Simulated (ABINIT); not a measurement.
# InS (Pnnm): a self-consistent loop beyond G0W0, cycle by cycle, part 3 of 3

How far does self-consistency move the gap of InS (Pnnm)?

ABINIT 10.8.3; LDA and many-body steps on it, plane waves. Known limits of the many-body steps: not at the basis limit; no spin-orbit coupling; coarse k mesh.

So far. Step 8 (evGW0, cycle 4): Against the cycle before, the gap moves by −0.003 eV. Step 11 (evGW, cycle 1): Against G0W0 in ABINIT (4×1×4 mesh, 155 bands, screening to 89.8 eV, Godby-Needs plasmon pole), the gap moves by +0.176 eV.

The database entry behind the starting cell differs from later determinations by our own check (old, unrefined inner coordinates), so it need not match the best structure at ambient conditions.

## Step 13: Screening, 4×1×4 mesh, 155 bands, screening to 89.8 eV

This step: RPA screening on LDA from quasiparticle energies, plane waves, norm-conserving pseudopotentials.

run.abi

```
acell 3*1.0 Angstrom
rprim 
  4.443000000000 0.000000000000 0.000000000000
  0.000000000000 10.642000000000 0.000000000000
  0.000000000000 0.000000000000 3.940000000000
ntypat 2
znucl 49 16
natom 8
typat 1 1 1 1 2 2 2 2
xred 
  0.125000000000 0.121000000000 0.000000000000
  0.875000000000 0.879000000000 0.000000000000
  0.625000000000 0.379000000000 0.500000000000
  0.375000000000 0.621000000000 0.500000000000
  0.995000000000 0.355000000000 0.000000000000
  0.005000000000 0.645000000000 0.000000000000
  0.495000000000 0.145000000000 0.500000000000
  0.505000000000 0.855000000000 0.500000000000
pp_dirpath "pseudos"
pseudos "In.upf, S.upf"
ecut 33
ngkpt 4 1 4
nshiftk 1
shiftk 0 0 0
kptopt 1
chksymbreak 0
istwfk *1
occopt 1
irdwfk 1
optdriver 3
nband 155
ecuteps 3.3
inclvkb 2
awtr 1
symchi 1
irdqps 1
gwcalctyp 10
nqptdm 8
qptdm 
  0.2500000000 0.0000000000 0.0000000000
  0.5000000000 0.0000000000 0.0000000000
  0.0000000000 0.0000000000 0.2500000000
  0.2500000000 0.0000000000 0.2500000000
  0.5000000000 0.0000000000 0.2500000000
  0.0000000000 0.0000000000 0.5000000000
  0.2500000000 0.0000000000 0.5000000000
  0.5000000000 0.0000000000 0.5000000000
indata_prefix "in"
outdata_prefix "out"
tmpdata_prefix "tmp"
```

mrgscr.stdin

```
2
merged
q0_SCR
out_SCR
1
```

Run with:

```sh
$ OMP_NUM_THREADS=1 mpirun -n 4 abinit run.abi > log; mrgscr < mrgscr.stdin
```

Numbers of over 12 decimals in the logs are rounded to 6 here.

Output:

```text
.Version 10.8.3 of ABINIT. v10.8.2 released Aug 2026.

 Symmetries : space group Pn n m (# 58); Bravais oP (primitive ortho.)
[... echo of the input left out ...]
== DATASET  1 ==================================================================
-   mpi_nproc: 4, omp_nthreads: 1 (-1 if OMP is not activated)

--- !DatasetInfo
iteration_state: {dtset: 1, }
dimensions: {natom: 8, nkpt: 9, mband: 155, nsppol: 1, nspinor: 1, nspden: 1, mpw: 11428, }
cutoff_energies: {ecut:  33.0, pawecutdg:  -1.0, }
[...]
q-point number  1        q = ( 0.250000, 0.000000, 0.000000) [r.l.u.]
--------------------------------------------------------------------------------
[... chi0 elements left out ...]
  Average fulfillment of the sum rule on Im[epsilon] for q-point    2 :     43.40  [%]

--------------------------------------------------------------------------------
  q-point number  2        q = ( 0.500000, 0.000000, 0.000000) [r.l.u.]
--------------------------------------------------------------------------------
[... chi0 elements left out ...]
  Average fulfillment of the sum rule on Im[epsilon] for q-point    3 :     39.34  [%]

 [... 6 further q-points ...]
```

It took 2.9 min on 4 MPI ranks of Arm Neoverse V1, shared host; peak memory 5.2 GiB; 12 min of CPU time.

This step gave:

```
plasma frequency                    : 28.27 eV
plane waves in the screening matrix : 353
```

This screening reads the quasiparticle levels of the cycle before.

## Step 14: evGW, cycle 2

This step: evGW on LDA, plane waves, norm-conserving pseudopotentials.

run.abi, as its differences from that of step 13:

```diff
@@ -29,12 +29,10 @@
 irdwfk 1
-optdriver 3
+optdriver 4
 nband 155
-ecuteps 3.3
-inclvkb 2
-awtr 1
-symchi 1
-irdqps 1
 gwcalctyp 10
-nqptdm 8
-qptdm 
+ecutsigx 33
+symsigma 1
+nkptgw 9
+kptgw 
+  0.0000000000 0.0000000000 0.0000000000
   0.2500000000 0.0000000000 0.0000000000
@@ -47,2 +45,16 @@
   0.5000000000 0.0000000000 0.5000000000
+bdgw 
+  41 60
+  41 60
+  41 60
+  41 60
+  41 60
+  41 60
+  41 60
+  41 60
+  41 60
+ecuteps 3.3
+irdscr 1
+ppmodel 1
+irdqps 1
 indata_prefix "in"
```

Run with:

```sh
$ OMP_NUM_THREADS=1 mpirun -n 4 abinit run.abi > log
```

Output:

```text
.Version 10.8.3 of ABINIT. v10.8.2 released Aug 2026.

 Symmetries : space group Pn n m (# 58); Bravais oP (primitive ortho.)
[... echo of the input left out ...]
== DATASET  1 ==================================================================
-   mpi_nproc: 4, omp_nthreads: 1 (-1 if OMP is not activated)

--- !DatasetInfo
iteration_state: {dtset: 1, }
dimensions: {natom: 8, nkpt: 9, mband: 155, nsppol: 1, nspinor: 1, nspden: 1, mpw: 11428, }
cutoff_energies: {ecut:  33.0, pawecutdg:  -1.0, }
[...]
.  kptgw no:  3; Maximum DeltaE = (  -0.009  -0.001) for band index:  1
[...]
.  kptgw no:  8; Maximum DeltaE = (  -0.002  -0.000) for band index:  6
.  kptgw no:  9; Maximum DeltaE = (  -0.002   0.001) for band index:  3

== END DATASET(S) ==============================================================
================================================================================

 -outvars: echo values of variables after computation  --------
           etotal      0.0000000000E+00
            nband         155
             nkpt           9
          spgroup          58
 [... the other variables as echoed above ...]

 Calculation completed.
```

Wall time 9.9 min (4 MPI ranks); peak memory 6.7 GiB.

This step gave:

| Property | Result |
| --- | --- |
| quasiparticle gap on the mesh | 2.45 eV |
| gap of the density functional on the mesh | 1.442 eV |
| k of the valence top | 0.5, 0, 0 |
| k of the conduction bottom | 0, 0, 0 |
| least direct quasiparticle gap on the computed points | 3.005 eV |

Against the cycle before, the gap moves by +0.002 eV.

## Step 15: Side by side

Times are wall times on 4 MPI ranks of Arm Neoverse V1, shared host, good to a factor of about two. A run's time includes the screening step that it read.

```csv
run,mesh,bands,screening cutoff (eV),DFT gap (eV),gap on the mesh (eV),direct (eV),ε∞ used,time
G0W0,4×1×4,155,89.8,1.442,2.272,2.827,8.46,6.3 min
"evGW0, cycle 1",4×1×4,155,89.8,1.442,2.485,3.015,8.46,16 min
"evGW0, cycle 2",4×1×4,155,89.8,1.442,2.333,2.875,8.46,16 min
"evGW0, cycle 3",4×1×4,155,89.8,1.442,2.355,2.895,8.46,16 min
"evGW0, cycle 4",4×1×4,155,89.8,1.442,2.352,2.892,8.46,16 min
"evGW, cycle 1",4×1×4,155,89.8,1.442,2.448,3.003,7.05,16 min
"evGW, cycle 2",4×1×4,155,89.8,1.442,2.450,3.005,6.92,16 min
```

## Step 16: Outcome

```yaml
g0w0: 2.272 eV
evgw0_cycle_1: 2.485 eV
evgw0_cycle_2: 2.333 eV
evgw0_cycle_3: 2.355 eV
evgw0_cycle_4: 2.352 eV
evgw_cycle_1: 2.448 eV
evgw_cycle_2: 2.450 eV
known_limits: not at the basis limit; no spin-orbit coupling; coarse k mesh
```

In words: Only the bands that the input lists are updated; the others, empty or deep, keep the functional's energies or take a rigid shift. The evGW loop starts from the last levels of evGW0, so its cycles and time come on top of those. evGW0 ends at 2.35 eV, +0.08 eV from G0W0, after 4 cycles that took 40 min beside the first screening; the last moved the gap by 0.003 eV. evGW ends at 2.45 eV, +0.18 eV from G0W0, after 2 cycles that took 32 min beside the first screening; the last moved the gap by 0.002 eV. The first cycle of evGW0 takes the full correction, without the factor Z, so it overshoots the one-shot value. Bands and cutoff are finite, so the gap is not at the basis limit. The miss can reach some tenths of an eV and take either sign; the mesh is an error of its own. A denser mesh or path gives a starting gap of 0.55 eV: the GW mesh misses a band edge, so its gaps are not the fundamental one. The 4×1×4 mesh is coarse for this cell, which bears on the long-range parts of exchange and screening. In the updated screening the q = 0 part is built from Kohn-Sham bands under a rigid shift, the other q from the quasiparticle levels. The many-body steps are scalar-relativistic: spin-orbit coupling is not in them.

[Paths, hosts, dates, memory and timing lines, banners, echoed tables and standing remarks are left out of the program output.]

[Logs are printed without paths, hosts, clocks, repeated set-up lines and the standing remarks that a program may print on its own settings, such as how far it seeks lower states.]

[Runs of the session that timed out or met a known fault of the program may be left out.]

[Hosts, paths, dates, database ids (printed as entryN), source tags and the programs' standing remarks are cut or masked in the printed files.]

[G0W0 gaps are taken among the corrected bands and points alone; a level outside them can change the order at an edge.]

[Where the unnamed code stands beside ABINIT at settings called matched, ABINIT's density can come from a denser mesh and the files from another edition; pairs whose starting gaps differed by over 0.03 eV were left out, so agreement reads better than it is.]
